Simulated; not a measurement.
**KCo2S2: parallel and opposed starts**

Aim: find out whether KCo2S2 carries moments, and which collinear order costs least.

Method: PBEsol with U = 3.5 eV on Co d; plane-wave spin-polarised DFT, collinear, PAW, self-consistent single point; PAW set soft_1.

This is a report of a sequence of runs, with most program output left out.

In doubt: couplings from runs with rigid moments are approximate, which bears on exchange couplings and what follows from them.

**1. Starting point**

The structure is tetragonal, space group I4/mmm (No. 139). The conventional cell has a = 3.673 Å, b = 3.673 Å, c = 13.655 Å, α = 90.00°, β = 90.00°, γ = 90.00°. Nearest to K lie 8 S at 3.27 Å. Nearest to Co lie 4 S at 2.33 Å and 4 Co at 2.60 Å. S has 4 Co at 2.33 Å and 4 K at 3.27 Å nearest. Farther neighbours and most contacts between anions are not listed.

**2. Run 1 (ferro ++)**

The first start has every moment pointing the same way.

The input, input.yaml:

```yaml
crystal:
  lattice:
    - [-1.8366993033, 1.8366993033, 6.8277006945]
    - [1.8366993033, -1.8366993033, 6.8277006945]
    - [1.8366993033, 1.8366993033, -6.8277006945]
  atoms:
    - { symbol: K, position: [0.0, 0.0, 0.0] }
    - { symbol: Co, position: [0.25, 0.75, 0.5], spin: 3.0 }
    - { symbol: Co, position: [0.75, 0.25, 0.5], spin: 3.0 }
    - { symbol: S, position: [0.64527043, 0.64527043, 0.0] }
    - { symbol: S, position: [0.35472957, 0.35472957, 0.0] }
magnetization:
  spin_polarized: true
kpoints:
  mp_grid: { grid: [10, 10, 10] }
hamiltonian:
  xc: pbesol
  hubbard:
    sites: [{ species: Co, l: d, u_eff: 3.5 }]
    projectors: ortho-atomic
  pseudopotentials: { kind: paw, paw: { folder: soft_1 }, xc_functional: pbe }
scf:
  occupations: { method: fermi_dirac, width: 0.05 }
checkpoint:
  write: ground.run
  compress: false
  write_wavefunctions: false
  write_every: 100000
```

The run is started by

```
dft run input.yaml --threads 4 --pin off --max-ram 8192MiB --backend cpu --events-out ev --progress --plain --runs-dir out
```

Elapsed: 2 min, on 4 threads of Intel Xeon Platinum 8488C (Sapphire Rapids), shared host; peak memory 2.5 GiB.

Site moment by atom:

| atom | site moment (μB) |
| --- | --- |
| K1 | 0.02 |
| Co2 | 2.06 |
| Co3 | 2.19 |
| S4 | 0.14 |
| S5 | 0.14 |

The run ends ferromagnetic, with moments up to 2.19 μB.

**3. Run 2 (antiferro +−)**

Now an order with opposed moments, at the same cutoff and smearing.

To compare like with like, the orbital state of the lowest run so far is carried over.

The input, input.yaml:

```yaml
crystal:
  lattice:
    - [-1.8366993033, 1.8366993033, 6.8277006945]
    - [1.8366993033, -1.8366993033, 6.8277006945]
    - [1.8366993033, 1.8366993033, -6.8277006945]
  atoms:
    - { symbol: K, position: [0.0, 0.0, 0.0] }
    - { symbol: Co, position: [0.25, 0.75, 0.5], spin: 3.0 }
    - { symbol: Co, position: [0.75, 0.25, 0.5], spin: -3.0 }
    - { symbol: S, position: [0.64527043, 0.64527043, 0.0] }
    - { symbol: S, position: [0.35472957, 0.35472957, 0.0] }
magnetization:
  spin_polarized: true
kpoints:
  mp_grid: { grid: [10, 10, 10] }
hamiltonian:
  xc: pbesol
  hubbard:
    occupation_matrices:
      a1_more:
        matrix:
          - [0.9871, 0.0, 0.0, 0.0, 0.0]
          - [0.0, 0.9818, 0.0, 0.0, 0.0]
          - [0.0, 0.0, 0.9818, 0.0, 0.0]
          - [0.0, 0.0, 0.0, 0.9811, 0.0]
          - [0.0, 0.0, 0.0, 0.0, 0.9828]
      a1_less:
        matrix:
          - [0.929, 0.0, 0.0, 0.0, 0.0]
          - [0.0, 0.1721, 0.0, 0.0, 0.0]
          - [0.0, 0.0, 0.1721, 0.0, 0.0]
          - [0.0, 0.0, 0.0, 0.8772, 0.0]
          - [0.0, 0.0, 0.0, 0.0, 0.6919]
      a2_more:
        matrix:
          - [0.9886, 0.0, 0.0, 0.0, 0.0]
          - [0.0, 0.9835, 0.0, 0.0, 0.0]
          - [0.0, 0.0, 0.9835, 0.0, 0.0]
          - [0.0, 0.0, 0.0, 0.9848, 0.0]
          - [0.0, 0.0, 0.0, 0.0, 0.9896]
      a2_less:
        matrix:
          - [0.9241, 0.0, 0.0, 0.0, 0.0]
          - [0.0, 0.2958, 0.0, 0.0, 0.0]
          - [0.0, 0.0, 0.2958, 0.0, 0.0]
          - [0.0, 0.0, 0.0, 0.9499, 0.0]
          - [0.0, 0.0, 0.0, 0.0, 0.2679]
    sites:
      - { site: 1, l: d, u_eff: 3.5, starting_ns: [{ spin: up, occupation_matrix: a1_more }, { spin: down, occupation_matrix: a1_less }] }
      - { site: 2, l: d, u_eff: 3.5, starting_ns: [{ spin: up, occupation_matrix: a2_less }, { spin: down, occupation_matrix: a2_more }] }
    projectors: ortho-atomic
  pseudopotentials: { kind: paw, paw: { folder: soft_1 }, xc_functional: pbe }
scf:
  occupations: { method: fermi_dirac, width: 0.05 }
  lower_state_search: "off"
checkpoint:
  write: ground.run
  compress: false
  write_wavefunctions: false
  write_every: 100000
```

Elapsed: 18 s, on 4 threads; peak memory 0.91 GiB.

Site moment by atom:

| atom | site moment (μB) |
| --- | --- |
| K1 | -0.01 |
| Co2 | 1.47 |
| Co3 | -2.23 |
| S4 | -0.08 |
| S5 | -0.08 |

The run ends ferrimagnetic, with moments up to 2.23 μB, 48.5 meV an atom above the first run in free energy.

**4. Start 3: antiferro q=(0,1/2,0) +−+−**

Wavevectors q are in fractions of the reciprocal vectors of the first cell as typed.

The shells start from the occupation matrices of the lowest run so far, in the hope that the orders share one orbital state.

This order needs a doubled cell of 10 atoms.

Edit input.yaml of step 3 so:

```diff
@@ -3,3 +3,3 @@
     - [-1.8366993033, 1.8366993033, 6.8277006945]
-    - [1.8366993033, -1.8366993033, 6.8277006945]
+    - [3.6733986066, -3.6733986066, 13.655401389]
     - [1.8366993033, 1.8366993033, -6.8277006945]
@@ -7,6 +7,11 @@
     - { symbol: K, position: [0.0, 0.0, 0.0] }
-    - { symbol: Co, position: [0.25, 0.75, 0.5], spin: 3.0 }
-    - { symbol: Co, position: [0.75, 0.25, 0.5], spin: -3.0 }
-    - { symbol: S, position: [0.64527043, 0.64527043, 0.0] }
-    - { symbol: S, position: [0.35472957, 0.35472957, 0.0] }
+    - { symbol: K, position: [0.0, 0.5, 0.0] }
+    - { symbol: Co, position: [0.25, 0.375, 0.5], spin: 3.0 }
+    - { symbol: Co, position: [0.25, 0.875, 0.5], spin: -3.0 }
+    - { symbol: Co, position: [0.75, 0.125, 0.5], spin: 3.0 }
+    - { symbol: Co, position: [0.75, 0.625, 0.5], spin: -3.0 }
+    - { symbol: S, position: [0.64527043, 0.322635215, 0.0] }
+    - { symbol: S, position: [0.64527043, 0.822635215, 0.0] }
+    - { symbol: S, position: [0.35472957, 0.177364785, 0.0] }
+    - { symbol: S, position: [0.35472957, 0.677364785, 0.0] }
 magnetization:
@@ -14,3 +19,3 @@
 kpoints:
-  mp_grid: { grid: [10, 10, 10] }
+  mp_grid: { grid: [10, 5, 10] }
 hamiltonian:
@@ -48,4 +53,6 @@
     sites:
-      - { site: 1, l: d, u_eff: 3.5, starting_ns: [{ spin: up, occupation_matrix: a1_more }, { spin: down, occupation_matrix: a1_less }] }
-      - { site: 2, l: d, u_eff: 3.5, starting_ns: [{ spin: up, occupation_matrix: a2_less }, { spin: down, occupation_matrix: a2_more }] }
+      - { site: 2, l: d, u_eff: 3.5, starting_ns: [{ spin: up, occupation_matrix: a1_more }, { spin: down, occupation_matrix: a1_less }] }
+      - { site: 3, l: d, u_eff: 3.5, starting_ns: [{ spin: up, occupation_matrix: a1_less }, { spin: down, occupation_matrix: a1_more }] }
+      - { site: 4, l: d, u_eff: 3.5, starting_ns: [{ spin: up, occupation_matrix: a2_more }, { spin: down, occupation_matrix: a2_less }] }
+      - { site: 5, l: d, u_eff: 3.5, starting_ns: [{ spin: up, occupation_matrix: a2_less }, { spin: down, occupation_matrix: a2_more }] }
     projectors: ortho-atomic
```

Wall time 98 s (4 threads); peak memory 2.7 GiB; 6.3 min of CPU time.

Site moment by atom:

| atom | site moment (μB) |
| --- | --- |
| K1 | 0.00 |
| K2 | 0.00 |
| Co3 | 1.88 |
| Co4 | -1.88 |
| Co5 | 2.13 |
| Co6 | -2.13 |
| S7 | 0.05 |
| S8 | -0.05 |
| S9 | 0.08 |
| S10 | -0.08 |

The run ends antiferromagnetic, with moments up to 2.13 μB, 2.36 meV an atom below the first run in free energy.

**5. Order 4, typed as antiferro q=(0,0,1/2) +−+−**

To compare like with like, the orbital state of the lowest run so far is carried over.

The cell is doubled to 10 atoms to hold this order.

This run holds the same structure in another cell (b 14.610 → 7.305 Å, c 7.305 → 14.610 Å).

The input, input.yaml:

```yaml
crystal:
  lattice:
    - [-1.8366993033, 1.8366993033, 6.8277006945]
    - [1.8366993033, -1.8366993033, 6.8277006945]
    - [3.6733986066, 3.6733986066, -13.655401389]
  atoms:
    - { symbol: K, position: [0.0, 0.0, 0.0] }
    - { symbol: K, position: [0.0, 0.0, 0.5] }
    - { symbol: Co, position: [0.25, 0.75, 0.25], spin: 3.0 }
    - { symbol: Co, position: [0.25, 0.75, 0.75], spin: -3.0 }
    - { symbol: Co, position: [0.75, 0.25, 0.25], spin: 3.0 }
    - { symbol: Co, position: [0.75, 0.25, 0.75], spin: -3.0 }
    - { symbol: S, position: [0.64527043, 0.64527043, 0.0] }
    - { symbol: S, position: [0.64527043, 0.64527043, 0.5] }
    - { symbol: S, position: [0.35472957, 0.35472957, 0.0] }
    - { symbol: S, position: [0.35472957, 0.35472957, 0.5] }
magnetization:
  spin_polarized: true
kpoints:
  mp_grid: { grid: [10, 10, 5] }
hamiltonian:
  xc: pbesol
  hubbard:
    occupation_matrices:
      a1_more:
        matrix:
          - [0.9702, 0.0066, 0.0, -0.0005, 0.0]
          - [0.0066, 0.9739, 0.0, 0.0047, 0.0]
          - [0.0, 0.0, 0.9791, 0.0, 0.0042]
          - [-0.0005, 0.0047, 0.0, 0.9709, 0.0]
          - [0.0, 0.0, 0.0042, 0.0, 0.965]
      a1_less:
        matrix:
          - [0.9022, 0.0967, 0.0, 0.0641, 0.0]
          - [0.0967, 0.2886, 0.0, -0.3046, 0.0]
          - [0.0, 0.0, 0.2741, 0.0, 0.2708]
          - [0.0641, -0.3046, 0.0, 0.7942, 0.0]
          - [0.0, 0.0, 0.2708, 0.0, 0.6668]
      a2_more:
        matrix:
          - [0.9801, 0.0054, 0.0, 0.0024, 0.0]
          - [0.0054, 0.981, 0.0, -0.0026, 0.0]
          - [0.0, 0.0, 0.9833, 0.0, 0.0038]
          - [0.0024, -0.0026, 0.0, 0.9806, 0.0]
          - [0.0, 0.0, 0.0038, 0.0, 0.9827]
      a2_less:
        matrix:
          - [0.9469, -0.118, 0.0, 0.0067, 0.0]
          - [-0.118, 0.2725, 0.0, 0.0625, 0.0]
          - [0.0, 0.0, 0.2464, 0.0, 0.0836]
          - [0.0067, 0.0625, 0.0, 0.964, 0.0]
          - [0.0, 0.0, 0.0836, 0.0, 0.2995]
    sites:
      - { site: 2, l: d, u_eff: 3.5, starting_ns: [{ spin: up, occupation_matrix: a1_more }, { spin: down, occupation_matrix: a1_less }] }
      - { site: 3, l: d, u_eff: 3.5, starting_ns: [{ spin: up, occupation_matrix: a1_less }, { spin: down, occupation_matrix: a1_more }] }
      - { site: 4, l: d, u_eff: 3.5, starting_ns: [{ spin: up, occupation_matrix: a2_more }, { spin: down, occupation_matrix: a2_less }] }
      - { site: 5, l: d, u_eff: 3.5, starting_ns: [{ spin: up, occupation_matrix: a2_less }, { spin: down, occupation_matrix: a2_more }] }
    projectors: ortho-atomic
  pseudopotentials: { kind: paw, paw: { folder: soft_1 }, xc_functional: pbe }
scf:
  occupations: { method: fermi_dirac, width: 0.05 }
  lower_state_search: "off"
checkpoint:
  write: ground.run
  compress: false
  write_wavefunctions: false
  write_every: 100000
```

The job ended after 5 min (4 threads; peak memory 4.3 GiB).

Residual by cycle:

cycle, log10 residual and a bar from the least value:
```
        1        1.1 ##############################
        5       -1.2 ####################
        8       -2.7 #############
       12       -1.9 #################
       16       -3.5 ##########
       20       -4.0 #######
       23       -3.1 ###########
       27       -4.3 ######
       31       -3.6 #########
       35       -4.5 #####
       38       -5.2 ##
       42       -5.6
```

The run was cut off at its time limit.

After 42 cycles the residual stands at 2.4e-6.

The program's message: “Error: SIGTERM received: cancelled by the caller after 42 completed SCF iterations”

**6. Start 5: ferro ++**

A self-consistent run from these starting moments shows which magnetic state they lead to.

The same order again, its shells started from the orbital state of the lowest run.

The input, input.yaml:

```yaml
crystal:
  lattice:
    - [-1.8366993033, 1.8366993033, 6.8277006945]
    - [1.8366993033, -1.8366993033, 6.8277006945]
    - [1.8366993033, 1.8366993033, -6.8277006945]
  atoms:
    - { symbol: K, position: [0.0, 0.0, 0.0] }
    - { symbol: Co, position: [0.25, 0.75, 0.5], spin: 3.0 }
    - { symbol: Co, position: [0.75, 0.25, 0.5], spin: 3.0 }
    - { symbol: S, position: [0.64527043, 0.64527043, 0.0] }
    - { symbol: S, position: [0.35472957, 0.35472957, 0.0] }
magnetization:
  spin_polarized: true
kpoints:
  mp_grid: { grid: [10, 10, 10] }
hamiltonian:
  xc: pbesol
  hubbard:
    occupation_matrices:
      a1_more:
        matrix:
          - [0.9702, 0.0066, 0.0, -0.0005, 0.0]
          - [0.0066, 0.9739, 0.0, 0.0047, 0.0]
          - [0.0, 0.0, 0.9791, 0.0, 0.0042]
          - [-0.0005, 0.0047, 0.0, 0.9709, 0.0]
          - [0.0, 0.0, 0.0042, 0.0, 0.965]
      a1_less:
        matrix:
          - [0.9022, 0.0967, 0.0, 0.0641, 0.0]
          - [0.0967, 0.2886, 0.0, -0.3046, 0.0]
          - [0.0, 0.0, 0.2741, 0.0, 0.2708]
          - [0.0641, -0.3046, 0.0, 0.7942, 0.0]
          - [0.0, 0.0, 0.2708, 0.0, 0.6668]
      a2_more:
        matrix:
          - [0.9801, 0.0054, 0.0, 0.0024, 0.0]
          - [0.0054, 0.981, 0.0, -0.0026, 0.0]
          - [0.0, 0.0, 0.9833, 0.0, 0.0038]
          - [0.0024, -0.0026, 0.0, 0.9806, 0.0]
          - [0.0, 0.0, 0.0038, 0.0, 0.9827]
      a2_less:
        matrix:
          - [0.9469, -0.118, 0.0, 0.0067, 0.0]
          - [-0.118, 0.2725, 0.0, 0.0625, 0.0]
          - [0.0, 0.0, 0.2464, 0.0, 0.0836]
          - [0.0067, 0.0625, 0.0, 0.964, 0.0]
          - [0.0, 0.0, 0.0836, 0.0, 0.2995]
    sites:
      - { site: 1, l: d, u_eff: 3.5, starting_ns: [{ spin: up, occupation_matrix: a1_more }, { spin: down, occupation_matrix: a1_less }] }
      - { site: 2, l: d, u_eff: 3.5, starting_ns: [{ spin: up, occupation_matrix: a2_more }, { spin: down, occupation_matrix: a2_less }] }
    projectors: ortho-atomic
  pseudopotentials: { kind: paw, paw: { folder: soft_1 }, xc_functional: pbe }
scf:
  occupations: { method: fermi_dirac, width: 0.05 }
  lower_state_search: "off"
checkpoint:
  write: ground.run
  compress: false
  write_wavefunctions: false
  write_every: 100000
```

Run time: 88 s. Hardware: 4 threads; peak memory 1.7 GiB; 5.4 min of CPU time.

The program warns that the typed orbital occupations were not kept in this run.

The run ends ferromagnetic, with moments up to 2.19 μB.

It ends on the same state as the earlier run of this order.

**7. Start 6: antiferro +−**

An open shell under U can end in several orbital states, so this order is run again from the occupation matrices of the lowest run so far.

Edit input.yaml of step 6 so:

```diff
@@ -8,3 +8,3 @@
     - { symbol: Co, position: [0.25, 0.75, 0.5], spin: 3.0 }
-    - { symbol: Co, position: [0.75, 0.25, 0.5], spin: 3.0 }
+    - { symbol: Co, position: [0.75, 0.25, 0.5], spin: -3.0 }
     - { symbol: S, position: [0.64527043, 0.64527043, 0.0] }
@@ -49,3 +49,3 @@
       - { site: 1, l: d, u_eff: 3.5, starting_ns: [{ spin: up, occupation_matrix: a1_more }, { spin: down, occupation_matrix: a1_less }] }
-      - { site: 2, l: d, u_eff: 3.5, starting_ns: [{ spin: up, occupation_matrix: a2_more }, { spin: down, occupation_matrix: a2_less }] }
+      - { site: 2, l: d, u_eff: 3.5, starting_ns: [{ spin: up, occupation_matrix: a2_less }, { spin: down, occupation_matrix: a2_more }] }
     projectors: ortho-atomic
```

Run time: 79 s. Hardware: 4 threads; peak memory 1.7 GiB.

The run ends ferrimagnetic, with moments up to 2.23 μB, 33.3 meV an atom above the first run in free energy.

It lies 15.2 meV an atom below the earlier run of this order.

**8. Ranking**

Lowest of the starts tried; no proof of the ground state. Ranking, by row:

| typed order | final state | order kept | energy over the lowest (meV an atom) | energy (meV a magnetic atom) | largest moment (μB) | net moment (μB a cell) | atoms |
| --- | --- | --- | --- | --- | --- | --- | --- |
| antiferro q=(0,1/2,0) +-+- | antiferromagnetic | yes | 0 | 0 | 2.135 | 0 | 10 |
| ferro ++ | ferromagnetic | yes | 2.358 | 5.894 | 2.188 | 4.853 | 5 |
| antiferro +- | ferrimagnetic | yes | 35.66 | 89.14 | 2.226 | -0.974 | 5 |

**9. Against a Heisenberg model**

Couplings from a run on the lowest state (rigid moments), for some of the shells:

| pair | distance (Å) | mean J (meV) | range within the shell (meV) |
| --- | --- | --- | --- |
| Co–Co | 2.60 | 8.64 | 33 |
| Co–Co | 3.67 | -2.83 | 8.0 |
| Co–Co | 5.19 | -0.525 | 1.4 |
| Co–Co | 5.81 | -0.255 | 1.7 |
| Co–Co | 6.83 | -0.0716 | 0.010 |
| Co–Co | 7.31 | -0.00340 | 0.043 |
| Co–Co | 7.35 | 0.0253 | 0.28 |
| Co–Co | 7.75 | -0.0166 | 0.029 |

With E = −Σ J e·e over ordered pairs, summed pair by pair out to 10.03 Å, the orders cost (meV a magnetic atom):

| typed order | self-consistent | from the couplings |
| --- | --- | --- |
| antiferro q=(0,1/2,0) +-+- | 0.0 | 0.0 |
| ferro ++ | 5.9 | 40.3 |
| antiferro +- | 89.1 | 104.8 |

**10. Summary of results**

| Quantity | Value |
| --- | --- |
| lowest state found | antiferromagnetic (typed antiferro q=(0,1/2,0) +−+−) |
| largest site moment in that state | 2.13 μB |
| net moment a cell in that state | 0 μB |
| next state | ferromagnetic, 5.89 meV a magnetic atom higher |

In words: Of the runs that finished, the antiferromagnetic state from the start «antiferro q=(0,1/2,0) +−+−» lies lowest, with moments up to 2.13 μB, 5.9 meV a magnetic atom below the next, a ferromagnetic state. The couplings rank the orders as the self-consistent runs do; the largest miss is 34.4 meV, on an order at 5.89 meV. Not in the ranking, since the run did not finish: «antiferro q=(0,0,1/2) +−+−». These are free energies at a smearing of 0.05 eV.

**Limits.** Only free energies at a smearing of 0.05 eV are compared; with states at the Fermi level the differences shift at zero width. Only the starts of this study were tried; further patterns, canted and longer-period orders are not in the ranking. The cell is a computed entry of a database, at its computed volume; whether it is the phase that this substance takes at low temperature was not checked, so the results belong to this structure alone. The program's own search for lower states was off in the run that this rests on.

[Logs and program files are shortened in this print: banners, set-up blocks, solver, clock and traceback lines can be left out without a mark of their own.]

[Logs are printed without paths, hosts, clocks, repeated set-up lines and the standing remarks that a program may print on its own settings, such as how far it seeks lower states.]

[Hosts, paths, dates, database ids (printed as entryN), source tags and the programs' standing remarks are cut or masked in the printed files.]

[Where a cell is said to come from a database of computed structures, the database is the Materials Project.]
